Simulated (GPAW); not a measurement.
# Basis-set limit of the G₀W₀ band gap of KCl from two runs

## Problem

A G₀W₀ calculation corrects the Kohn-Sham band gap with sums over empty states and over plane waves in the screened interaction. Both sums converge slowly, and a wide-gap ionic crystal such as rock-salt KCl shows it clearly. Anyone who wants to compare the gap with spectroscopy must know how much of it is still missing at an affordable basis size.

Two runs start from the same PBE calculation and differ in the number of bands and in the screening cutoff. A third, larger run supplies the program's own extrapolation, made from three closely spaced cutoffs near its largest one. The crystal structure was taken from the Crystallography Open Database. Both band edges lie at $\Gamma$, in keeping with the known direct gap of KCl.

| quantity | symbol | value | unit | origin |
| --- | --- | --- | --- | --- |
| origin of the cell | $\text{cell}$ | measured (diffraction) | – | structure |
| k-point mesh of the calculation | $\mathbf{k}$ | 4×4×4 | – | setting of the run |
| band edges on the mesh: valence top, conduction bottom (fractional k); the true edges may lie off the mesh | $\mathbf{k}_v, \mathbf{k}_c$ | (0, 0, 0), (0, 0, 0) | – | computed [1] |
| Kohn-Sham gap on the mesh | $E_g^{KS}$ | 5.194 | eV | computed [1] |
| bands, run 1 | $N_1$ | 120 | – | setting of the run |
| screening cutoff, run 1 | $E^\chi_1$ | 90.0 | eV | setting of the run |
| quasiparticle gap on the mesh, run 1 | $E_{g,1}$ | 7.840 | eV | computed [1] |
| shift of the valence top, run 1 | $\Delta_{v,1}$ | −1.919 | eV | computed [1] |
| bands, run 2 | $N_2$ | 341 | – | setting of the run |
| screening cutoff, run 2 | $E^\chi_2$ | 180 | eV | setting of the run |
| quasiparticle gap on the mesh, run 2 | $E_{g,2}$ | 8.038 | eV | computed [1] |
| shift of the valence top, run 2 | $\Delta_{v,2}$ | −2.203 | eV | computed [1] |
| screening cutoff, run 3 | $E^\chi_3$ | 300 | eV | setting of the run |

[1] Computed: GPAW 26.7.0, G0W0 on PBE, plane waves, PAW.

(a) Why should the error fall as the cutoff to the power $-3/2$, and do the two runs raise bands and cutoff in step?

(b) What limit do the two runs give for the gap?

(c) How much of the drift of the valence edge cancels in the gap?

(d) Does the limit agree with the program's extrapolation, and what could account for a difference?

## The tail of the Coulomb hole

High empty states are nearly free-electron-like. Counting plane waves in a cell of volume $V$, for one spin, gives

$$N=\frac{V}{6\pi^2}\left(\frac{2mE}{\hbar^2}\right)^{3/2}.$$

The slowly converging part of the self-energy is the Coulomb hole, the energy an electron gains by pushing other electrons away. In the static approximation it is half the screening part of $W$, taken at the position of the electron. At large wavenumber $G$ this part is $v\chi v$. Each Coulomb factor $v$ falls as $1/G^2$. The density response $\chi$ also falls as $1/G^2$, because exciting an electron by a large wavevector costs the kinetic energy $\hbar^2G^2/2m$. The terms missing beyond a cutoff $G_c$ therefore add up to

$$\int_{G_c}^{\infty}\frac{G^2\,dG}{G^6}=\frac{1}{3G_c^3}\propto E_c^{-3/2}.$$

With bands and cutoff raised together, this is also proportional to $1/N$. If only one is raised, the other still truncates the sum, and the result settles on a false plateau. Here the cutoff doubles, so the number of bands should grow by $2^{3/2}\approx2.8$. The runs have $341/120\approx2.8$, as required.

## The limit of the gap

The law for the gap is

$$E_g(E^\chi)=E_{g,\infty}+b\,(E^\chi)^{-3/2}.$$

Two runs fix its two unknowns. The variable changes between them by

$$\delta x=(E^\chi_1)^{-3/2}-(E^\chi_2)^{-3/2}=90.0^{-3/2}-180^{-3/2}=7.571\times10^{-4}\ \text{eV}^{-3/2}.$$

The coefficient is

$$b=\frac{E_{g,1}-E_{g,2}}{\delta x}=\frac{7.840-8.038}{7.571\times10^{-4}}=-262\ \text{eV}^{5/2},$$

and the limit is

$$E_{g,\infty}=E_{g,2}-b\,(E^\chi_2)^{-3/2}=8.038+262\times180^{-3/2}=8.146\ \text{eV}.$$

The negative coefficient means that the gap rises towards its limit. The step still missing from run 2 is

$$\delta=8.146-8.038=0.11\ \text{eV}.$$

## Why the gap drifts less than the valence edge

The same law applied to the shift of the valence top gives

$$b_v=\frac{-1.919+2.203}{7.571\times10^{-4}}=375\ \text{eV}^{5/2},$$

$$\Delta_{v,\infty}=-2.203-375\times180^{-3/2}=-2.36\ \text{eV}.$$

The missing terms lower every state, by an amount that grows with the electron density the state samples. The valence top consists mainly of chlorine 3p orbitals, concentrated where the density is high. The conduction bottom is s-like and more spread out, so it sinks less. The share of the valence drift left in the gap is

$$\left|\frac{b}{b_v}\right|=\frac{262}{375}=0.70.$$

Only about a third of the drift cancels. This ratio compares changes between the same two runs and does not depend on the exponent. The limit of the valence edge does depend on it, and it is less secure than that of the gap: deviations from the law common to both edges cancel in the gap but not in a single edge.

## Two distant runs against three close cutoffs

| quantity | estimate | reference | unit | estimate less reference |
| --- | --- | --- | --- | --- |
| gap, against the program's extrapolated value | 8.146 | 8.161 (a) | eV | −0.015 |
| change from run 2 | 0.11 | 0.12 (a) | eV | −0.010 |

(a) Full calculation, as in [1].

The two-run limit lies 0.015 eV below the program's value. The second line shows the same miss, with its last digit changed by rounding. Relative to the whole gap the difference is tiny, but the extrapolation supplies only the last step, and of that step about an eighth is missing.

Uneven band counts are not the cause. Extrapolating in $1/N$ instead of $E^{-3/2}$ would move the limit by only about 0.001 eV.

A departure from the asymptotic law is large enough. For an exponent $p$ and a doubled cutoff, the two equations give

$$\delta=\frac{E_{g,2}-E_{g,1}}{2^p-1}.$$

Lowering $p$ by 0.1 raises the limit by about 0.01 eV, so an effective exponent near 1.4 between the two runs would close the difference. The full calculation does show a departure in this direction: near its largest cutoff the gap rises about a tenth more steeply in $E^{-3/2}$ than the line through the two runs.

The reference starts from a higher cutoff and has less than half as far to go in $E^{-3/2}$. Closely spaced points can fix a slope poorly, but here the three lie almost exactly on a straight line, so scatter among them does not explain the miss. Since both limits rest on the same law, their agreement tests whether widely spaced runs suffice, rather than proving the law independently.

## Using the limit beside an experiment

The natural counterpart is the gap between photoemission and inverse photoemission edges, which can be located to roughly 0.1 or 0.2 eV. An extrapolation error of 0.015 eV is harmless there. The unextrapolated gap of run 1, about 0.3 eV too low, would not be. Two modest runs are therefore enough to remove the basis error for this purpose.

They do not remove the other errors. The limit belongs to these PAW potentials and to the $4\times4\times4$ mesh, and G₀W₀ on PBE commonly underestimates gaps of ionic insulators by several tenths of an eV. Lattice vibrations, left out of this gap, lower the measured one. For KCl as an ultraviolet window the number is not the absorption edge, because strongly bound excitons absorb well below the quasiparticle gap. That use needs a calculation of the electron-hole attraction, not a larger basis.

Measured cost of this study's runs, whether or not they are used above (GPAW, PBE, KCl, 2 atoms, cutoff 450 eV), all on 4 MPI ranks of Arm Neoverse V1, shared host:

| run | k-mesh | bands | screening cutoff | frequencies | wall time |
| --- | --- | --- | --- | --- | --- |
| SCF | 6×6×6 | – | – | – | 7.2 s |
| states at fixed density | 4×4×4 | 745 | – | – | 13 s |
| G0W0 | 4×4×4 | 120 | 90 eV | plasmon pole | 26 s |
| G0W0 | 4×4×4 | 341 | 180 eV | plasmon pole | 2 min |
| G0W0 | 4×4×4 | – | 300 eV | plasmon pole | 25 min |

Each time is that of one step. Some steps read the files of earlier runs, which need not all be listed here.
